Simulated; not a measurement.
# The hydrogen on a lattice site H_O in SiO2 (P3_121) at charge −1, part 2 of 2

Wanted: the geometry of H_O at charge −1 in SiO2 (P3_121), and the states that it brings. We take a cell of 72 host atoms with 1 O taken out and 1 H put in.

Plane-wave PAW DFT, r2SCAN; relaxation and single points of a defect supercell at fixed charge in a uniform background.

So far: The starting structure; Geometry, r2SCAN.

## 2. Geometry, r2SCAN (continued)

Level of this step: plane-wave PAW DFT, r2SCAN; relaxation of all atoms of a defect supercell at fixed charge in a uniform background; PAW set soft_1.

Step by step (22 of 32):

| step | energy less that of the first step (eV) | largest force component (eV/Å) |
| --- | --- | --- |
| 1 | 0.0000 | 4.0223 |
| 2 | -2.5056 | 2.9601 |
| 4 | -4.6458 | 0.6703 |
| 5 | -4.6965 | 0.7906 |
| 7 | -4.8509 | 0.7261 |
| 8 | -4.9825 | 0.8350 |
| 10 | -4.7951 | 2.1462 |
| 11 | -5.0968 | 0.1440 |
| 13 | -5.1515 | 0.2109 |
| 14 | -5.2259 | 0.3749 |
| 16 | -5.4687 | 1.1638 |
| 17 | -5.7092 | 1.0982 |
| 19 | -5.9716 | 0.5648 |
| 20 | -5.9939 | 0.7456 |
| 22 | -6.0837 | 0.0858 |
| 23 | -6.0905 | 0.1494 |
| 25 | -6.1009 | 0.0456 |
| 26 | -6.1033 | 0.0477 |
| 28 | -6.1062 | 0.0376 |
| 29 | -6.1071 | 0.0224 |
| 31 | -6.1079 | 0.0231 |
| 32 | -6.1081 | 0.0097 |

Relaxation step 10 was tried and not accepted.

The atoms that moved most (Å, from the sites as typed, ahead of the random displacement, the mean shift of all atoms taken out):

| atom | dx | dy | dz | length |
| --- | --- | --- | --- | --- |
| H14 | 0.690 | 0.349 | -1.186 | 1.415 |
| O34 | 0.240 | -0.273 | -0.156 | 0.396 |
| Si30 | 0.181 | -0.340 | -0.085 | 0.395 |
| Si10 | 0.037 | 0.361 | 0.104 | 0.377 |
| O9 | 0.179 | -0.191 | 0.222 | 0.344 |
| O32 | -0.041 | -0.221 | 0.136 | 0.262 |
| O26 | 0.007 | 0.178 | -0.182 | 0.254 |
| O33 | -0.139 | 0.124 | 0.039 | 0.190 |

The largest force component ends at 0.0097 eV/Å, within the tolerance of 0.02 eV/Å. The energy fell by 6.11 eV, counted from the randomly displaced start.

Neighbours of H14 at the end:

| atom | distance (Å) |
| --- | --- |
| Si10 | 1.524 |
| O9 | 2.245 |
| O4 | 2.422 |
| O26 | 2.430 |
| O58 | 2.602 |
| Si56 | 2.677 |
| Si30 | 2.689 |
| O34 | 3.018 |
| O27 | 3.042 |

Among the bonds that opened: H14–Si30 1.62 to 2.69 Å.

Among the atoms that came to bonding distance: Si30–Si10 2.46 Å (from 3.06).

## 3. Single point

Defect states can disperse in a cell of this size, so the energy is taken again at a 2×2×2 shifted mesh, on the relaxed structure. This run also reports how far each state near the gap is spread.

The sampling is now a 2×2×2 shifted mesh.

qm1.point/input.yaml

```yaml
crystal:
  checkpoint: "../qm1.relax.run"
  host: checkpoint
total_charge: -1
basis:
  ecutwfc: 500
  xc_grid: 2
hamiltonian:
  xc: r2scan
  pseudopotentials: { kind: paw, paw: { folder: soft_1 } }
kpoints:
  mp_grid: { grid: [2, 2, 2], shift: [0.5, 0.5, 0.5] }
scf:
  occupations: { method: fermi_dirac, width: 0.01 }
  max_iter: 60
output:
  forces: true
  eigenvalues: true
  charged_corrections:
    epsilon: [2.49, 2.49, 2.52]
    static_epsilon: [4.64, 4.64, 4.86]
    defect_position: [0.293394, 0.427913, 0.558959]
  eigenstates: { localisation: true }
  populations: true
  band_densities: [{ bands: [v1, v1] }, { bands: [c1, c1] }]
  write_density: true
  write_potential: true
  volumetric_format: npy
checkpoint:
  read: "../qm1.relax.run"
  write: "../qm1.point.run"
  compress: false
  write_wavefunctions: false
  write_every: 100000
```

Started as:

```console
> dft run input.yaml --threads 8 --pin off --max-ram 22609MiB --backend cpu --events-out ev --progress --plain --runs-dir out
```

Numbers of over 12 decimals in the logs are rounded to 6 here.

What it wrote:

```text
[...]
crystal.checkpoint: the structure is that of <dir>, a `relax` run, at its step 32: its result, under r2scan at a charge of -1 e; 72 atoms read, 0 with a starting moment; crystal.structure_sha256 for this input is
[...]
Crystal: 72 atoms, lattice volume = 908.797 Å³
Basis set: ecut = 500 eV, 23025 PW (Γ), exchange–correlation on 144×144×160 points (8 copies of the dense FFT grid, shifted against one another)
Bands: 262, of which v1, the nominal top of the filled ones, is band 190 counted from 1 (189 counted from 0)
Symmetry: 1 space group operations
[...]
k-points: 4 of 8 (time reversal used)
[...]
Stability of the state it starts from, as read at its close in the unpolarized treatment: not read negative (Ritz values of 1 − χ₀K, real part plus size of imaginary part, from 0.95 to 1.1, by its mixing steps under no symmetry)
[...]
SCF iter   4: F=-42159.162661 eV  HF=-42159.162661 eV  |F-HF|=9.71e-9  |Δ(HF+E_count)|=   4.79e-8  Δρ=2.11e-6  dr2=3.38e-8  dr2_τ=1.88e-9  ethr=2.63e-11  ⟨swp⟩=14.2  Hψ=8727  notcnv=0
SCF 1 converged in 4 iterations: F = -42159.162661 eV  dr2 = 3.38e-8
[...]
SCF converged after 4 iterations
Free energy (F): -42159.162661 eV
[...]
Internal energy: -42159.162661 eV  (E = F + TS)
E sigma→0 (E₀):  -42159.162661 eV
Fermi energy:    6.935226 eV
[...]
--- Forces (eV/Å), atoms counted from 1 ---
  atom   1  Si    -0.00088597     0.00016878    -0.00329590
  atom   2  Si    -0.00270999    -0.00626714    -0.00175742
  [... 1 atom left out ...]
  atom   4  O      0.00084156     0.00001121    -0.00339812
  [... 4 atoms left out ...]
  atom   9  O     -0.00601626     0.00725477     0.00159614
  atom  10  Si     0.00045688    -0.00321540    -0.00359609
  [... 3 atoms left out ...]
  atom  14  H      0.00180837    -0.00971891    -0.00026881
  atom  15  O     -0.00135823     0.00575132     0.00027569
  atom  16  O      0.00069055    -0.00559730     0.00459628
  [... 13 atoms left out ...]
  atom  30  Si     0.00182925     0.00385868     0.00520183
  [... 3 atoms left out ...]
  atom  34  O     -0.00296289     0.00103870    -0.00327508
  atom  35  O      0.00778625     0.00321836     0.00161219
  [... 9 atoms left out ...]
  atom  45  O     -0.00044348     0.00130114     0.00101898
  [... 27 atoms left out ...]
  max |Σ_I F_I| component: 1.76e-3 eV/Å
[...]
F Makov-Payne    = n/a  (the rows are of the electrons' constant alone; dft place-levels tells what screens the charge)
[...]
--- Band table (eV) ---
[...]
[... further k-points left out ...]
--- Löwdin populations: 72 sites ---
  site symbol       q [e]
     0     Si      2.2058
     1     Si      2.2191
  [... 1 atom left out ...]
     3      O      6.7938
  [... 4 atoms left out ...]
     8      O      6.8074
     9     Si      2.8015
  [... 3 atoms left out ...]
    13      H      1.2353
    14      O      6.7899
    15      O      6.8018
  [... 13 atoms left out ...]
    29     Si      2.7197
  [... 3 atoms left out ...]
    33      O      6.7907
    34      O      6.7903
  [... 9 atoms left out ...]
    44      O      6.7949
  [... 27 atoms left out ...]
  spilling = 0.013704 (of n_electrons = 380.000000)
--- Band densities, each state counted as filled ---
  window                                       electrons  max residual (eV)  cut levels
  bands: [v1, v1]                               2.000000             3.5e-9           0
  bands: [c1, c1]                               2.000000             2.3e-4           0
```

It took 65 s on 8 threads of Arm Neoverse V2, shared host; peak memory 5.4 GiB.

Reading the cycles: dr2 is the Hartree energy of the density residual (eV), the measure of convergence; HF is the Harris–Foulkes estimate of the energy, which meets the free energy F at convergence.

Under r2SCAN at a 2×2×2 shifted mesh the largest force component on this structure is 0.01 eV/Å.

From eigenstates.tsv, first k-point; energies on the run's zero. The participation number counts the atoms that a state is spread over, of 72; bands count from 0.

| spin | band | energy (eV) | occupation | participation | largest share on | share |
| --- | --- | --- | --- | --- | --- | --- |
| both | 184 | 1.859 | 2.00 | 33.5 | O33 | 0.09 |
| both | 185 | 1.954 | 2.00 | 11.7 | O34 | 0.21 |
| both | 186 | 2.227 | 2.00 | 9.1 | O16 | 0.26 |
| both | 187 | 2.272 | 2.00 | 5.2 | O16 | 0.37 |
| both | 188 | 2.577 | 2.00 | 5.9 | O9 | 0.32 |
| both | 189 | 4.934 | 2.00 | 5.5 | H14 | 0.31 |
| both | 190 | 9.223 | 0.00 | 41.4 | Si30 | 0.07 |
| both | 191 | 9.541 | 0.00 | 19.6 | Si10 | 0.15 |
| both | 192 | 10.011 | 0.00 | 49.8 | Si30 | 0.05 |
| both | 193 | 10.146 | 0.00 | 54.6 | O5 | 0.04 |
| both | 194 | 10.365 | 0.00 | 49.9 | O59 | 0.05 |

Under r2SCAN at the first k-point of a 2×2×2 shifted mesh, the highest filled state is spread over 5 of 72 atoms, and the lowest empty one, 4.29 eV above it, is spread over 41 of 72 atoms.

Löwdin populations of the atoms near the centre, and their excess over far atoms of the same element, which can also hold differences between inequivalent host sites (the log counts sites from 0):

| atom | distance from the centre (Å) | electrons | excess |
| --- | --- | --- | --- |
| Si10 | 1.28 | 2.801 | 0.596 |
| Si30 | 1.35 | 2.720 | 0.514 |
| H14 | 1.41 | 1.235 | - |
| O34 | 2.24 | 6.791 | -0.006 |
| O4 | 2.47 | 6.794 | -0.003 |
| O35 | 2.53 | 6.790 | -0.006 |
| O16 | 2.54 | 6.802 | 0.006 |
| O9 | 2.75 | 6.807 | 0.011 |

Smooth density of the highest filled band in the ac plane at fractional y = 0.428, through the centre, with atoms of O and H and Si within 0.45 Å of it.

Ten steps, logarithmic in the rise over the least value, from '_' (0.00 Å⁻³) to '@' (0.39 Å⁻³), each cell a mean:
```
________________________________________________________
________________________________________________________
________________________________________________________
__....__________________________________________________
..::::..________________________________________________
::----..________________________________________________
..::..::::__::--==--::..________________________________
______....::++**##**==::..______________________________
______..--++##%%%%##++--..______________________________
______::++##%%@@%%##==::________________________________
______::==++**##**==::....______________________________
________::----::::++##**==::____________________________
______________--**%%@@@@**--____________________________
____________..==**%%@@%%**--____________________________
____________..--++**##**==::____________________________
______________..::------::..____________________________
____________________....________________________________
________________________________________________________
________________________________________________________
________________________________________________________
________________________________________________________
________________________________________________________
________________________________________________________
________________________________________________________
```
Columns run along a (9.8 Å), rows up along c (10.8 Å). Atoms in or near the plane, at fractional coordinates: O at (0.28, 0.06), O at (0.08, 0.23), H at (0.38, 0.45), Si at (0.23, 0.66), O at (0.78, 0.06), O at (0.79, 0.56).

Smooth density of the lowest empty band in the ac plane at fractional y = 0.428, through the centre, with atoms of O and H and Si within 0.45 Å of it.

Ten steps, logarithmic in the rise over the least value, from '_' (0.02 × 1e-2 Å⁻³) to '@' (3.34 × 1e-2 Å⁻³), each cell a mean:
```
::::--------::....::::--::::::--========--::::--==----::
..::--------------------::::::--====++==============--::
::----------------------::::::--====++++++++++++====--::
----------------------------------==================----
::::::::::::::::::::----------......::--============----
....----__..--==============::..==++..::==++========--::
__..--::__::==**####****++++::::****::--++++++======--::
......::--====##%%@@%%%%##**==::::::..--++++====------::
::::==**%%%%**++%%@@@@@@%%##**++========--::::....::----
--==++##@@@@@@****%%@@@@@@%%**++++++++----##%%**....----
--==++##%%@@@@##++##@@@@%%##**++======::--%%%%**....::--
::==++**##%%%%%%##++######**++======--::..==++::..::::::
::--==**####%%%%##**++====--::::----==--::::::::----::::
::--==++******####**++--__....::--================----::
----==++++++++++++++==::....::----==================----
------==============--::::::::::------==--------====----
::..__....------------::::::....____..::----------------
....====::..----------::::::__..==++::::--==------------
....++++::..======------::::__..==++::::==++========----
::....::..::====----------::::....::::--++++========----
--------==--::....__..::----------==++==::::::..::------
----======::--**##==__::----======++++::==####==..----==
----====--..==##%%**..::----==========..**@@%%++..------
----------....==++--..::--------======::::++++::::------
```
Columns run along a (9.8 Å), rows up along c (10.8 Å). Atoms in or near the plane, at fractional coordinates: O at (0.28, 0.06), O at (0.08, 0.23), H at (0.38, 0.45), Si at (0.23, 0.66), O at (0.78, 0.06), O at (0.79, 0.56).

Electrostatic potential energy in the ac plane at fractional y = 0.428, through the centre, with atoms of O and H and Si within 0.45 Å of it. With pseudopotentials it is smooth inside the atoms' cores, unlike the true potential.

Ten even steps from '0' (-29 eV) to '9' (11 eV), each cell a mean:
```
9999999999999999999999888999
9999999999999999999999999999
9999999999999999999999999999
9999999999999999999999999999
9999999999999999989999999999
9855787889999998547788999999
9732522368999997213446899999
9986201038999999752004799999
9997201048999999863124689999
9998632478899999987641017999
9999888888889999998850006999
9999999887789999999985248999
9999999987579999999999999999
9999999998689999999999999999
9999999999999999999999999999
9999999999999999999999999999
9988999999999999889999999999
9721588899999997326778999999
9610245789999996213346899999
9864301579999998652015799999
9987412568999999874235689999
9998764003899999987630038999
9999884000799999999830017999
9999997324899999999973258999
```
Columns run along a (9.8 Å; values clipped at the 3rd and 97th percentile), rows up along c (10.8 Å). Atoms in or near the plane, at fractional coordinates: O at (0.28, 0.06), O at (0.08, 0.23), H at (0.38, 0.45), Si at (0.23, 0.66), O at (0.78, 0.06), O at (0.79, 0.56).

From the caveats of place-levels on the r2SCAN run of this state at a 2×2×2 shifted mesh, each cut to its opening words:

- charge −1: its displacements don't fall off away from the defect: farther atoms stand 0.082 Å off the host's places

## 4. Summary of results

| Property | Result |
| --- | --- |
| charge | −1 |
| total moment | none, the run has no spin polarisation |
| energy gained in the first finished relaxation of this state as set up | 6.11 eV, from the randomly displaced start |
| largest displacement from the ideal sites | 1.42 Å |
| neighbours of H14 | Si 1.52, O 2.24, O 2.42, O 2.43, O 2.60, Si 2.68, Si 2.69 Å |
| correction by place-levels, image charge and alignment (r2SCAN) | 0.44 eV |
| move of H14 off its site | 1.42 Å |
| highest filled state at the first k-point | spread over 5 of 72 atoms |
| lowest empty state at the first k-point | 4.29 eV above it, spread over 41 of 72 atoms |

What this shows: At charge −1 the cell relaxes by 6.11 eV from its start (a figure that depends in part on that start) in its first finished relaxation; after the last one (r2SCAN) atoms stand up to 1.42 Å from the ideal sites; at the first k-point the highest filled state is spread over 5 of 72 atoms and the lowest empty one lies 4.29 eV above it. place-levels (r2SCAN) holds charge −1 at 0 μB, and puts (0/−1) at 4.52 eV above the valence top, with a gap of 6.60 eV. The energy fell by 6.108 eV from the randomly displaced start; against the sites as typed, H14 ends farthest off, by 1.42 Å, once the mean shift is taken out. H14 ends 1.41 Å from where it was put, so the defect's name tells the start alone. Against a neutral run at the same places, place-levels reads the difference in charge as narrow (1.03 Å where it is widest against the cell, wide from 1.48 Å); the carrier so read can be that of either run. Limits: r2SCAN makes the gap too small and tends to spread out bound carriers.

[Logs are printed without paths, hosts, clocks, repeated set-up lines and the standing remarks that a program may print on its own settings, such as how far it seeks lower states.]

[Hosts, paths, dates, database ids (printed as entryN), source tags and the programs' standing remarks are cut or masked in the printed files.]

[A defect's name tells the site on which it was built; relaxed atoms can leave that site.]

[For some hosts the program warned that the k-mesh of the response run may be too coarse for force constants and the static dielectric constant; such warnings are not shown here.]
